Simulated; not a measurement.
# LiO2 (Fm-3m): from the cell to its phonons, part 2 of 2

The cell of LiO2 (Fm-3m) is at rest. What are its phonons? After the zone centre comes a 4×4×4 q mesh on a 16×16×16 k mesh.

DFT PBE, scalar-relativistic, plane waves, PAW; PAW set soft_1.

So far, highest frequency on the path or at a solved wavevector (cm⁻¹): step 3 (response at finite wavevector) 508.

**4. The same by displaced supercells**

Finite displacements in a 2×2×2 supercell give force constants from forces alone. They are exact at the wavevectors that the supercell holds, where they check the linear-response result.

Input file input.yaml:

```yaml
crystal:
  lattice:
    - [0.0, 2.3179693984, 2.3179693984]
    - [2.3179693984, 0.0, 2.3179693984]
    - [2.3179693984, 2.3179693984, 0.0]
  atoms:
    - { symbol: Li, position: [0.0, 0.0, 0.0] }
    - { symbol: O, position: [0.25, 0.25, 0.25] }
    - { symbol: O, position: [0.75, 0.75, 0.75] }
kpoints:
  mp_grid: { grid: [16, 16, 16] }
hamiltonian:
  xc: pbe
  pseudopotentials: { kind: paw, paw: { folder: soft_1 } }
scf:
  occupations: { method: methfessel_paxton, width: 0.2 }
output:
  eigenvalues: true
phonons:
  method: fd
  supercell: [2, 2, 2]
  temperatures: { t_max: 1000, t_step: 50 }
  qpath:
    path:
      - [[0.0, 0.0, 0.0], [0.5, 0.0, 0.5], [0.625, 0.25, 0.625]]
      - [[0.375, 0.375, 0.75], [0.0, 0.0, 0.0], [0.5, 0.5, 0.5], [0.5, 0.25, 0.75], [0.5, 0.0, 0.5]]
    npoints: 10
```

Command:

```sh
> dft run input.yaml --threads 4 --pin off --max-ram 10240MiB --backend cpu --events-out ev --progress --plain --runs-dir out
```

Numbers of over 12 decimals in the logs are rounded to 6 here.

Output:

```text
[...]
Crystal: 24 atoms, lattice volume = 199.271 Å³
Basis set: ecut = 420 eV, 3839 PW (Γ), exchange–correlation on 90×90×90 points (8 copies of the dense FFT grid, shifted against one another)
Bands: 80, of which v1, the nominal top of the filled ones, is band 60 counted from 1 (59 counted from 0)
Symmetry: 384 space group operations
k-points: 29 of 512
[...]
SCF iter   1: F=—  HF=-10675.902153 eV  |F-HF|=—  |Δ(HF+E_count)|=         —  Δρ=7.93e-8  dr2=7.48e-12  ethr=1.00e-12  ⟨swp⟩=3.0  Hψ=5894  notcnv=0
[...]
SCF iter   2: F=-10675.902153 eV  HF=-10675.902153 eV  |F-HF|=0.00e0  |Δ(HF+E_count)|=  1.82e-11  S|Δr|=    0.00e0  Δρ=1.37e-8  dr2=1.83e-13  ethr=1.00e-12  ⟨swp⟩=3.0  Hψ=5768  notcnv=0
SCF 1 converged in 2 iterations: F = -10675.902153 eV  dr2 = 1.83e-13
[...]
Symmetry: 8 space group operations
k-points: 59 of 512 (time reversal used)
iter 1 solved again at ethr=1.25e-6 eV; its pass at ethr=3.10e-3 eV (dr2=1.50e-3 eV) is discarded
[...]
SCF iter   8: F=-10675.902138 eV  HF=-10675.902138 eV  |F-HF|=0.00e0  |Δ(HF+E_count)|=  7.28e-12  S|Δr|=    0.00e0  Δρ=4.78e-8  dr2=2.74e-12  ethr=1.00e-12  ⟨swp⟩=4.8  Hψ=15830  notcnv=0
SCF 2 converged in 8 iterations: F = -10675.902138 eV  dr2 = 2.74e-12
[...]
Symmetry: 6 space group operations
k-points: 65 of 512 (time reversal used)
[...]
SCF iter   7: F=-10675.902149 eV  HF=-10675.902149 eV  |F-HF|=7.28e-12  |Δ(HF+E_count)|=  2.73e-11  S|Δr|=    0.00e0  Δρ=5.39e-8  dr2=4.63e-12  ethr=1.00e-12  ⟨swp⟩=4.7  Hψ=18007  notcnv=0
SCF 3 converged in 7 iterations: F = -10675.902149 eV  dr2 = 4.63e-12
[...]
SCF iter   9: F=-10675.902149 eV  HF=-10675.902149 eV  |F-HF|=1.82e-12  |Δ(HF+E_count)|=  1.46e-11  S|Δr|=    0.00e0  Δρ=4.29e-8  dr2=3.22e-12  ethr=1.00e-12  ⟨swp⟩=3.0  Hψ=18412  notcnv=0
SCF 4 converged in 9 iterations: F = -10675.902149 eV  dr2 = 3.22e-12
SCF converged after 2 iterations
[...]
Free energy (F): -10675.902153 eV
[...]
Internal energy: -10675.897931 eV  (E = F + TS)
E sigma→0 (E₀):  -10675.901098 eV
Entropy (-TS):   -0.004222 eV (-0.176 meV/atom)
Fermi energy:    3.197775 eV
[...]
--- Band table (eV; the first three rows and the last of 29) ---
  k-point 0: bands = [... 56 lower, 1.6627, 1.6627, 1.6627, 1.6627, 3.3634, 3.3634, 3.3634, 4.0313, ... 16 higher]
  k-point 1: bands = [... 56 lower, 2.0421, 2.1225, 2.1225, 2.1225, 3.3109, 3.3174, 3.3174, 3.9646, ... 16 higher]
  k-point 2: bands = [... 56 lower, 2.5012, 2.7100, 2.7100, 2.7100, 3.1571, 3.1845, 3.1845, 3.7726, ... 16 higher]
  k-point 28: bands = [... 56 lower, 2.8354, 2.8354, 2.8354, 2.8354, 3.5643, 3.5643, 3.5643, 3.5643, ... 16 higher]
--- Phonons: 3 displaced members + reference (amplitude 0.0025 Å, Σ member SCF iterations 24) ---
  symmetry images taken by strict's conditions (phonons.symmetry_images: auto; settled by no image being taken that strict refuses)
  ASR residual: 2.878e-4 → 0.000e0 eV/Å²; symmetrization residual: 1.294e-4 eV/Å²
  largest component of a force at the reference: 1.8e-19 eV/Å
  ASR residual per site (eV/Å²): 2.88e-4 4.56e-5 4.56e-5
  Γ frequencies (cm⁻¹): 0.00 0.00 0.00 368.36 368.36 368.36 454.20 454.20 454.20
[...]
```

The job ended after 2 min (4 threads of Arm Neoverse N1, shared host; peak memory 1.2 GiB; 7.8 min of CPU time).

Numbers from this step:

* atoms in the supercell: 24
* sum-rule residual before enforcement: 2.88e-4 eV/Å²

Interpolated from a 2×2×2 supercell, rough between the solved points. The phonon branches at the labelled points (cm⁻¹):

```csv
point,branch 1,branch 2,branch 3,branch 4,branch 5,branch 6,branch 7,branch 8,branch 9
Γ,0,0,0,368,368,368,454,454,454
halfway,-105,-105,-71,202,202,282,441,486,486
X,200,200,276,276,280,340,432,508,508
halfway,146,165,239,252,272,315,443,502,507
U,-164,-43,110,200,239,252,465,488,501
jump to K,-164,-43,110,200,239,252,465,488,501
halfway,-314,-182,-81,27,167,211,456,474,489
Γ,0,0,0,368,368,368,454,454,454
halfway,-268,-268,131,131,191,240,461,461,489
L,-370,-370,-323,-323,-65,278,464,464,501
halfway,-289,-258,-198,-189,134,272,473,473,497
W,-142,92,92,210,224,236,475,475,504
halfway,89,151,204,241,258,296,450,497,506
X,200,200,276,276,280,340,432,508,508
```

The phonon branches as a text plot (rows in cm⁻¹):

```
    490 |   ************************      ***********************
    453 |*********     **** **************************     *****
    417 |         *****                                         *
    380 |*                            **
    344 | **        ***             **  **                     **
    307 |  ****  ***   **         ***     *                   *
    270 |   *  **   *******      ***       *   **********   *****
    234 |    **   **   ** ***              ****          ******
    197 |      ***  *** ***  *****          **           *** * **
    161 |        ***   * * *******         *           **   * *
    124 |        *      * *      ***      * * *       * *  ****
     87 |       *                   *    *     *    **   ***
     51 |               **           *  *                *
     14 |*      *           *   *     **           *
    -23 |                                       *            *
    -59 | *    *          *          *  *        **
    -96 |  *****                *   **                 **   *
   -132 |   ***          * * ***  **     *   *         *  **
   -169 |                 * ******  *     *             **
   -206 |                    **   **       *          ***
   -242 |                  *                  *      ***
   -279 |                        *          *  *    ***
   -315 |                   *****            *  ******
   -352 |                                     *******
         Γ           X  U|K            Γ         L        W     X
```

Tetrahedra on a 24×24×24 mesh, mean over bins of 10 cm-1. Interpolated from a 2×2×2 supercell, rough between the solved points. Table of phonon density of states by wavenumber; read off at these points:

wavenumber (cm⁻¹), phonon density of states (1/cm⁻¹/cell) and a bar:
```
     -375     0.0000 
     -355     0.0034 #
     -325     0.0075 ###
     -305     0.0087 ####
     -275     0.0095 ####
     -255     0.0099 ####
     -235     0.0104 ####
     -205     0.0116 #####
     -185     0.0128 #####
     -155     0.0112 #####
     -135     0.0095 ####
     -115     0.0072 ###
      -85     0.0043 ##
      -65     0.0034 #
      -35     0.0030 #
      -15     0.0029 #
        5     0.0029 #
       35     0.0031 #
       55     0.0036 #
       85     0.0055 ##
      105     0.0075 ###
      135     0.0113 #####
      155     0.0121 #####
      175     0.0157 ######
      205     0.0126 #####
      225     0.0152 ######
      255     0.0199 ########
      265     0.0215 #########
      275     0.0202 ########
      295     0.0039 ##
      325     0.0021 #
      345     0.0007 
      375     0.0000 
      395     0.0000 
      415     0.0000 
      445     0.0166 #######
      465     0.0508 #####################
      475     0.0515 #####################
      495     0.0743 ##############################
      515     0.0000
```

At Γ the two methods differ by at most 0.0 cm⁻¹.

**5. Results**

| Quantity | Value |
| --- | --- |
| space group (within 0.01 Å) | Fm-3m |
| volume per atom | 8.30 Å³ |
| electronic character | no gap on this mesh |
| highest optical mode at the zone centre (no LO-TO term) | 454 cm⁻¹ |
| lowest optical zone-centre mode | 368 cm⁻¹ |
| lowest mode on the q mesh (acoustic modes at Γ apart) | -370 cm⁻¹ |
| highest frequency on the path or at a solved wavevector | 508 cm⁻¹ |
| imaginary modes on the 4×4×4 q mesh | yes |

**Reading.** Modes are clearly imaginary (beyond 10i cm⁻¹) at 6 of the 8 irreducible wavevectors, most at q = (0, 0, -0.5) (370.3i cm⁻¹), so this structure is not a minimum of the energy. The optical modes at Γ span 368 to 454 cm⁻¹. The highest mode in this list at Γ, 454.2 cm⁻¹, is mostly motion of Li (82 % of the kinetic energy). Finite displacements and linear response differ by 0.0 cm⁻¹ in the highest zone-centre mode. With no gap, or one that is small against the smearing, the frequencies hang on the k mesh and the smearing, most of all near Kohn anomalies. The phonon runs are without spin polarisation, although the cell has an odd electron count. These are harmonic frequencies at zero temperature: anharmonic shifts, linewidths and thermal expansion are left out.

[Logs are printed without paths, hosts, clocks, repeated set-up lines and the standing remarks that a program may print on its own settings, such as how far it seeks lower states.]

[Hosts, paths, dates, database ids (printed as entryN), source tags and the programs' standing remarks are cut or masked in the printed files.]
